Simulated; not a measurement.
# Charge state −2 of S_Cd in CdS (P6_3mc), part 2 of 2

How does the lattice of CdS (P6_3mc) respond to S_Cd at charge −2, and which states lie at the filling edge? The model is a cell of 72 host atoms with 1 Cd taken out and 1 S put in.

Plane-wave PAW DFT, r2SCAN and PBEsol; relaxation and single points of a defect supercell at fixed charge in a uniform background.

So far. Step 2 (Relaxation, r2SCAN): Among the atoms that came to bonding distance: S11–S38 2.10 Å (from 2.54).

**3. Single point**

Level of this step: plane-wave PAW DFT, r2SCAN; single point of a charged defect supercell on the structure relaxed with r2SCAN; PAW set soft_1.

The relaxed structure is kept and the sampling changed to a 2×2×2 shifted mesh. This run also reports how far each state near the gap is spread.

The sampling is now a 2×2×2 shifted mesh.

qm2.point/input.yaml reads:

```yaml
crystal:
  checkpoint: "../qm2.relax_smeared.run"
  host: checkpoint
total_charge: -2
basis:
  ecutwfc: 500
  xc_grid: 2
hamiltonian:
  xc: r2scan
  pseudopotentials: { kind: paw, paw: { folder: soft_1 } }
kpoints:
  mp_grid: { grid: [2, 2, 2], shift: [0.5, 0.5, 0.5] }
scf:
  occupations: { method: fermi_dirac, width: 0.01 }
  max_iter: 80
output:
  forces: true
  eigenvalues: true
  charged_corrections:
    epsilon: [6.29, 6.29, 6.38]
    static_epsilon: [9.82, 9.82, 10.49]
    defect_position: [0.444444, 0.555556, 0.500053]
  eigenstates: { localisation: true }
  populations: true
  band_densities: [{ bands: [v1, v1] }, { bands: [c1, c1] }]
  write_density: true
  write_potential: true
  volumetric_format: npy
checkpoint:
  read: "../qm2.relax_smeared.run"
  write: "../qm2.point.run"
  compress: false
  write_wavefunctions: false
  write_every: 100000
```

Run with:

```bash
> dft run input.yaml --threads 6 --pin off --max-ram 37683MiB --backend cuda --events-out ev --progress --plain --runs-dir out
```

Numbers of over 12 decimals in the logs are rounded to 6 here.

The program printed:

```text
[...]
crystal.checkpoint: the structure is that of <dir>, a `relax` run, at its step 17: its result, under r2scan at a charge of -2 e; 72 atoms read, 0 with a starting moment; crystal.structure_sha256 for this input is
[...]
GPU FFT provider: cuFFT
GPU libraries: cuBLAS 13.8.2, cuFFT 12.4.0, cuSOLVER 12.3.4
Crystal: 72 atoms, lattice volume = 1829.072 Å³
Basis set: ecut = 500 eV, 46549 PW (Γ), exchange–correlation on 192×192×200 points (8 copies of the dense FFT grid, shifted against one another)
Bands: 555, of which v1, the nominal top of the filled ones, is band 462 counted from 1 (461 counted from 0)
Symmetry: 1 space group operations
[...]
k-points: 4 of 8 (time reversal used)
[...]
Stability of the state it starts from, as read at its close in the unpolarized treatment: not read negative (Ritz values of 1 − χ₀K, real part plus size of imaginary part, from 0.94 to 1.0, by its mixing steps under no symmetry)
[...]
GPU buffer pool allocated for 921600 grid points (all kernels)
[...]
SCF iter   7: F=-322943.394220 eV  HF=-322943.394220 eV  |F-HF|=4.48e-9  |Δ(HF+E_count)|=   4.11e-8  Δρ=5.73e-7  dr2=9.17e-9  dr2_τ=4.21e-10  ethr=1.08e-11  ⟨swp⟩=16.2  Hψ=21582  notcnv=0
SCF 1 converged in 7 iterations: F = -322943.394220 eV  dr2 = 9.17e-9
[...]
SCF converged after 7 iterations
Free energy (F): -322943.394220 eV
[...]
Internal energy: -322943.394220 eV  (E = F + TS)
E sigma→0 (E₀):  -322943.394220 eV
Fermi energy:    7.763017 eV
[...]
--- Forces (eV/Å), atoms counted from 1 ---
  atom   1  Cd    -0.01215246     0.00902481     0.00780216
  atom   2  Cd     0.01463666    -0.01871006     0.00676930
  [... 8 atoms left out ...]
  atom  11  S     -0.00105597    -0.03359065     0.03458291
  [... 1 atom left out ...]
  atom  13  Cd    -0.01255905     0.01503295     0.00358537
  [... 19 atoms left out ...]
  atom  33  Cd    -0.02394886     0.01120839     0.01667416
  [... 1 atom left out ...]
  atom  35  S     -0.02122279     0.01149112    -0.01288186
  [... 2 atoms left out ...]
  atom  38  S      0.01094278     0.00173890    -0.00150833
  [... 1 atom left out ...]
  atom  40  S      0.00076070    -0.01474669    -0.01613522
  atom  41  Cd    -0.01944286     0.01328193     0.01704356
  [... 1 atom left out ...]
  atom  43  S      0.02110055     0.02011173    -0.00761300
  [... 2 atoms left out ...]
  atom  46  Cd     0.01924299    -0.00682250     0.01602316
  [... 15 atoms left out ...]
  atom  62  Cd     0.02056784    -0.01185468     0.01692324
  [... 10 atoms left out ...]
  max |Σ_I F_I| component: 4.50e-3 eV/Å
[...]
F Makov-Payne    = n/a  (the rows are of the electrons' constant alone; dft place-levels tells what screens the charge)
[...]
--- Band table (eV) ---
[...]
[... further k-points left out ...]
--- Löwdin populations: 72 sites ---
  site symbol       q [e]
     0     Cd     18.7064
     1     Cd     18.7105
  [... 8 atoms left out ...]
    10      S      6.6150
  [... 1 atom left out ...]
    12     Cd     18.7113
  [... 19 atoms left out ...]
    32     Cd     18.7176
  [... 1 atom left out ...]
    34      S      7.0330
  [... 2 atoms left out ...]
    37      S      6.5225
  [... 1 atom left out ...]
    39      S      7.0801
    40     Cd     18.7194
  [... 1 atom left out ...]
    42      S      7.0428
  [... 2 atoms left out ...]
    45     Cd     18.7149
  [... 15 atoms left out ...]
    61     Cd     18.7153
  [... 10 atoms left out ...]
  spilling = 0.007325 (of n_electrons = 924.000000)
--- Band densities, each state counted as filled ---
  window                                       electrons  max residual (eV)  cut levels
  bands: [v1, v1]                               2.000000             2.3e-9           0
  bands: [c1, c1]                               2.000000             1.2e-4           0
```

Wall time 20 s (1 × NVIDIA H100 80GB HBM3 with 6 threads of AMD EPYC 7R13 (Zen 3), shared host); peak memory 4.3 GiB; 81 s of CPU time.

Under r2SCAN at a 2×2×2 shifted mesh the largest force component on this structure is 0.03 eV/Å.

From eigenstates.tsv, first k-point; energies on the run's zero. The participation number counts the atoms that a state is spread over, of 72; bands count from 0.

```tsv
spin	band	energy (eV)	occupation	participation	largest share on	share
both	456	5.879	2.00	38.1	S43	0.08
both	457	5.920	2.00	35.5	S35	0.08
both	458	6.220	2.00	9.8	S35	0.24
both	459	6.305	2.00	5.3	S40	0.40
both	460	6.960	2.00	4.6	S38	0.38
both	461	7.065	2.00	4.4	S38	0.40
both	462	8.902	0.00	69.2	Cd49	0.02
both	463	9.421	0.00	58.9	Cd17	0.03
both	464	9.539	0.00	57.8	Cd34	0.04
both	465	9.719	0.00	65.5	Cd1	0.03
both	466	9.943	0.00	43.5	S11	0.07
```

Under r2SCAN at the first k-point of a 2×2×2 shifted mesh, the highest filled state is spread over 4 of 72 atoms, and the lowest empty one, 1.84 eV above it, is spread over 69 of 72 atoms.

Löwdin populations of the atoms near the centre, and their excess over far atoms of the same element, which can also hold differences between inequivalent host sites (the log counts sites from 0):

```tsv
atom	distance from the centre (Å)	electrons	excess
S38	1.92	6.522	-0.605
S43	2.36	7.043	-0.084
S35	2.36	7.033	-0.094
S40	2.59	7.080	-0.047
S11	3.51	6.615	-0.512
Cd13	3.72	18.711	0.003
Cd62	3.92	18.715	0.007
Cd41	4.05	18.719	0.011
```

Smooth density of the highest filled band in the ac plane at fractional y = 0.556, through the centre, with atoms of Cd and S within 0.45 Å of it.

Values in units of 1e-2 Å⁻³, 13 rows by 16 columns, each cell a mean:
```
0.0 0.0 0.1 0.0 0.0 0.0 0.0 0.0 0.0 0.0 0.0 0.0 0.0 0.0 0.0 0.0
0.0 0.0 0.0 0.0 0.0 0.0 0.0 0.0 0.0 0.0 0.0 0.0 0.0 0.0 0.0 0.0
0.0 0.0 0.0 0.0 0.0 0.0 0.1 0.1 0.0 0.0 0.0 0.0 0.0 0.0 0.0 0.0
0.1 0.1 0.2 0.1 0.0 0.0 0.5 0.4 0.1 0.0 0.0 0.0 0.1 0.0 0.0 0.0
0.1 0.1 0.3 0.0 0.0 0.0 0.0 0.2 0.4 0.1 0.0 0.0 0.0 0.0 0.0 0.0
0.0 0.0 0.0 0.0 0.1 0.2 0.3 0.1 0.0 0.0 0.0 0.1 0.0 0.0 0.0 0.0
0.1 0.3 0.0 0.1 0.2 2.0 1.8 0.2 0.1 0.2 0.1 0.3 0.4 0.1 0.1 0.0
0.0 0.0 0.3 1.4 0.6 0.5 0.6 0.1 0.2 0.2 0.1 0.2 0.1 0.1 0.1 0.0
0.0 0.0 0.4 2.0 1.5 0.2 0.0 0.0 0.0 0.0 0.0 0.1 0.0 0.0 0.0 0.0
0.0 0.3 0.4 0.3 0.6 0.2 0.1 0.2 0.0 0.0 0.0 0.0 0.0 0.0 0.0 0.0
0.4 0.6 1.4 0.2 0.1 0.0 0.2 0.2 0.1 0.0 0.0 0.0 0.0 0.0 0.0 0.1
0.4 0.7 0.1 0.0 0.0 0.0 0.0 0.2 0.2 0.0 0.0 0.0 0.0 0.0 0.0 0.1
0.1 0.1 0.1 0.0 0.0 0.0 0.0 0.0 0.0 0.0 0.0 0.0 0.0 0.0 0.0 0.0
```
Columns run along a (12.5 Å), rows up along c (13.5 Å). Atoms in or near the plane, at fractional coordinates: Cd at (0.11, 0.99), S at (0.11, 0.18), Cd at (0.10, 0.50), S at (0.11, 0.69), Cd at (0.44, 0.99), S at (0.46, 0.18), S at (0.46, 0.69), Cd at (0.78, 0.00), S at (0.78, 0.19), Cd at (0.76, 0.50), S at (0.78, 0.69).

Smooth density of the lowest empty band in the ac plane at fractional y = 0.556, through the centre, with atoms of Cd and S within 0.45 Å of it.

Ten steps, logarithmic in the rise over the least value, from '0' (0.03 × 1e-3 Å⁻³) to '9' (9.36 × 1e-3 Å⁻³), each cell a mean:
```
45468555323345476454333345575554333
45666654344345666654333345677653344
45666654344334555543333345666543333
55555544444333222233344444444444555
54333344555431122112455543333345666
42455434565422688741355433566435666
25898753455435899973244336889843554
27986763345434655764333237778852343
24777642333333456654333335677632343
44444333322222344443334444444334444
66545554322111222223334554456655455
54574454333322112223334444775654445
44453333223333222233443334654543333
34554211112232222233443224554433432
34442101101222222333332223444433333
54432100002233323334444333344444555
65432212234443222345565543333356676
64334323455543344335666543565346777
45787643566535788754565436888744665
37987753455436987863454347879952443
26888753455435788752344335788632342
22344444555443344333344444444444443
55543566555555544555444566545666544
56667566433455476565433465687565434
```
Columns run along a (12.5 Å), rows up along c (13.5 Å). Atoms in or near the plane, at fractional coordinates: Cd at (0.11, 0.99), S at (0.11, 0.18), Cd at (0.10, 0.50), S at (0.11, 0.69), Cd at (0.44, 0.99), S at (0.46, 0.18), S at (0.46, 0.69), Cd at (0.78, 0.00), S at (0.78, 0.19), Cd at (0.76, 0.50), S at (0.78, 0.69).

Electrostatic potential energy in the ac plane at fractional y = 0.556, through the centre, with atoms of Cd and S within 0.45 Å of it. With pseudopotentials it is smooth inside the atoms' cores, unlike the true potential.

Ten even steps from '0' (-30 eV) to '9' (13 eV), each cell a mean:
```
86310247899974201368999874212478999
98644578988987544689999987656789989
99888899999999888999999999999999999
99999999999999999999999999999999999
99999999999999999999988999999999888
89877899988899877889888898777898888
87300268888888400158888885100488888
86100058888887201048999983010289999
98522479999999743589999997423699999
98877899999999999999999998778999999
86434789999999999999999874345799999
63102479999999999999999842012589998
73212589999999999999999852113689998
87656899999999999999999986557899889
99999999999999999999999999999999999
99999999999999999999999999999999999
99999999998999999999888999999999888
89888999877889888898888898777898878
87411478877787410378888885000488888
86000068888886000058999983010289999
97311379999998411379999997423799999
99877889999999877899999998877899999
98654578999987545689999986434589999
86311247999974211368999873101368999
```
Columns run along a (12.5 Å; values clipped at the 3rd and 97th percentile), rows up along c (13.5 Å). Atoms in or near the plane, at fractional coordinates: Cd at (0.11, 0.99), S at (0.11, 0.18), Cd at (0.10, 0.50), S at (0.11, 0.69), Cd at (0.44, 0.99), S at (0.46, 0.18), S at (0.46, 0.69), Cd at (0.78, 0.00), S at (0.78, 0.19), Cd at (0.76, 0.50), S at (0.78, 0.69).

**4. Single point on the relaxed structure, PBEsol**

PBEsol on the same structure is run to see how far the result rests on the functional, though not on the errors that semilocal functionals share; the sampling changes too, to one point at (¼, ¼, ¼), so differences hold both changes.

The sampling is now one point at (¼, ¼, ¼).

qm2.pbesol/input.yaml reads:

```yaml
crystal:
  checkpoint: "../qm2.relax_smeared.run"
  host: checkpoint
total_charge: -2
basis:
  ecutwfc: 420
  xc_grid: 2
hamiltonian:
  xc: pbesol
  pseudopotentials: { kind: paw, paw: { folder: soft_1 }, xc_functional: pbe }
kpoints:
  mp_grid: { grid: [1, 1, 1], shift: [0.25, 0.25, 0.25] }
scf:
  occupations: { method: fermi_dirac, width: 0.01 }
  max_iter: 80
output:
  forces: true
  eigenvalues: true
  charged_corrections:
    epsilon: [6.29, 6.29, 6.38]
    static_epsilon: [9.82, 9.82, 10.49]
    defect_position: [0.444444, 0.555556, 0.500053]
checkpoint:
  write: "../qm2.pbesol.run"
  compress: false
  write_wavefunctions: false
  write_every: 100000
```

The program printed:

```text
[...]
GPU FFT provider: cuFFT
GPU libraries: cuBLAS 13.8.2, cuFFT 12.4.0, cuSOLVER 12.3.4
Crystal: 72 atoms, lattice volume = 1829.072 Å³
Basis set: ecut = 420 eV, 35769 PW (Γ), exchange–correlation on 180×180×192 points (8 copies of the dense FFT grid, shifted against one another)
Bands: 555, of which v1, the nominal top of the filled ones, is band 462 counted from 1 (461 counted from 0)
Symmetry: 1 space group operations
[...]
k-points: 1
[...]
GPU buffer pool allocated for 777600 grid points (all kernels)
[...]
SCF iter   1: F=—  HF=-319215.567589 eV  |F-HF|=—  |Δ(HF+E_count)|=         —  Δρ=2.28e-2  dr2=8.79e0  ethr=3.10e-3  ⟨swp⟩=6.0  Hψ=2011  notcnv=0  defer=40
[...]
SCF iter   3: F=—  HF=-319213.790114 eV  |F-HF|=—  |Δ(HF+E_count)|=   3.46e-1  Δρ=3.31e-3  dr2=1.79e-1  ethr=2.78e-4  ⟨swp⟩=2.0  Hψ=792  notcnv=0  defer=69
[...]
--- Forces (eV/Å), atoms counted from 1 ---
  atom   1  Cd     0.01099588    -0.01173258    -0.00829732
  atom   2  Cd    -0.00510702    -0.00597656     0.00848917
  [... 8 atoms left out ...]
  atom  11  S     -0.06971033     0.03746188    -0.03674040
  [... 1 atom left out ...]
  atom  13  Cd     0.00233189    -0.01272034    -0.01626786
  [... 19 atoms left out ...]
  atom  33  Cd     0.01503495    -0.01055624    -0.01901197
  [... 1 atom left out ...]
  atom  35  S      0.00793364    -0.03285805     0.00026322
  [... 2 atoms left out ...]
  atom  38  S      0.06140111    -0.12156910     0.11472653
  [... 1 atom left out ...]
  atom  40  S     -0.04776119    -0.03270538    -0.01286044
  atom  41  Cd    -0.00280133     0.01808112    -0.01121992
  [... 1 atom left out ...]
  atom  43  S      0.01071299     0.08064106    -0.01622464
  [... 2 atoms left out ...]
  atom  46  Cd    -0.00589862     0.01867313    -0.00862687
  [... 15 atoms left out ...]
  atom  62  Cd     0.03957744    -0.00633131    -0.01213492
  [... 10 atoms left out ...]
  max |Σ_I F_I| component: 2.61e-5 eV/Å
[...]
--- Band table (eV) ---
[...]
[key lines of the parts left out:]
SCF converged after 10 iterations
Free energy (F): -319213.801112 eV
Fermi energy:    7.837296 eV
```

Elapsed: 4.4 s, on 1 × NVIDIA H100 80GB HBM3 with 6 threads; peak memory 1.4 GiB.

Under PBEsol at one point at (¼, ¼, ¼) the largest force component on this structure is 0.12 eV/Å, so it isn't at rest in these settings. Filled and empty levels lie 1.40 eV apart, against 1.82 eV under r2SCAN at the same k-points.

From the caveats of place-levels on the r2SCAN run of this state at a 2×2×2 shifted mesh, each cut to its opening words:

- charge −2: it parts from the run at its places by a charge that spreads by about 2.3 Å along one vector (1.9 Å or more is wide), by its potential at epsilon [6.29, 6.29, [...]
- charge −2: its displacements don't fall off away from the defect: farther atoms stand 0.068 Å off the host's places

**5. Summary of results**

* charge: −2
* total moment: none, the run has no spin polarisation
* energy gained in the first finished relaxation of this state as set up: 4.66 eV, from the randomly displaced start
* largest displacement from the ideal sites (r2SCAN): 1.92 Å
* neighbours of S38 (r2SCAN): S 2.10, Cd 2.51, Cd 2.94, S 3.27, Cd 3.41, S 3.42 Å
* move of S38 off its site: 1.92 Å
* highest filled state at the first k-point: spread over 4 of 72 atoms
* lowest empty state at the first k-point: 1.84 eV above it, spread over 69 of 72 atoms

What this shows: At charge −2 the cell relaxes by 4.66 eV from its start (a figure that depends in part on that start) in its first finished relaxation; after the last one (r2SCAN) atoms stand up to 1.92 Å from the ideal sites; at the first k-point the highest filled state is spread over 4 of 72 atoms and the lowest empty one lies 1.84 eV above it. place-levels (r2SCAN) holds charge −2 at 0 μB (lowest) and 2 μB (1.34 eV over the lowest), and puts (−1/−2) at 1.45 eV (no change of the lowest state) above the valence top, with a gap of 1.63 eV. The energy fell by 4.664 eV from the randomly displaced start; against the sites as typed, S38 ends farthest off, by 1.92 Å, once the mean shift is taken out. S38 ends 1.92 Å from where it was put, so the defect's name tells the start alone. Against a neutral run at the same places, place-levels reads the difference in charge as wide (2.29 Å where it is widest against the cell, wide from 1.87 Å); the carrier so read can be that of either run. Under PBEsol at one point at (¼, ¼, ¼), the place-levels run that reads this state adds a band-filling term of -0.21 eV, which it does where it finds carriers beyond a band edge of the host. Fixed occupations did not converge here, and a width of 0.01 eV did. Keep in mind: r2SCAN makes the gap too small and tends to spread out bound carriers; spin–orbit coupling, which can matter with heavy atoms, is left out.

[Logs are printed without paths, hosts, clocks, repeated set-up lines and the standing remarks that a program may print on its own settings, such as how far it seeks lower states.]

[Hosts, paths, dates, database ids (printed as entryN), source tags and the programs' standing remarks are cut or masked in the printed files.]

[A defect's name tells the site on which it was built; relaxed atoms can leave that site.]

[For some hosts the program warned that the k-mesh of the response run may be too coarse for force constants and the static dielectric constant; such warnings are not shown here.]
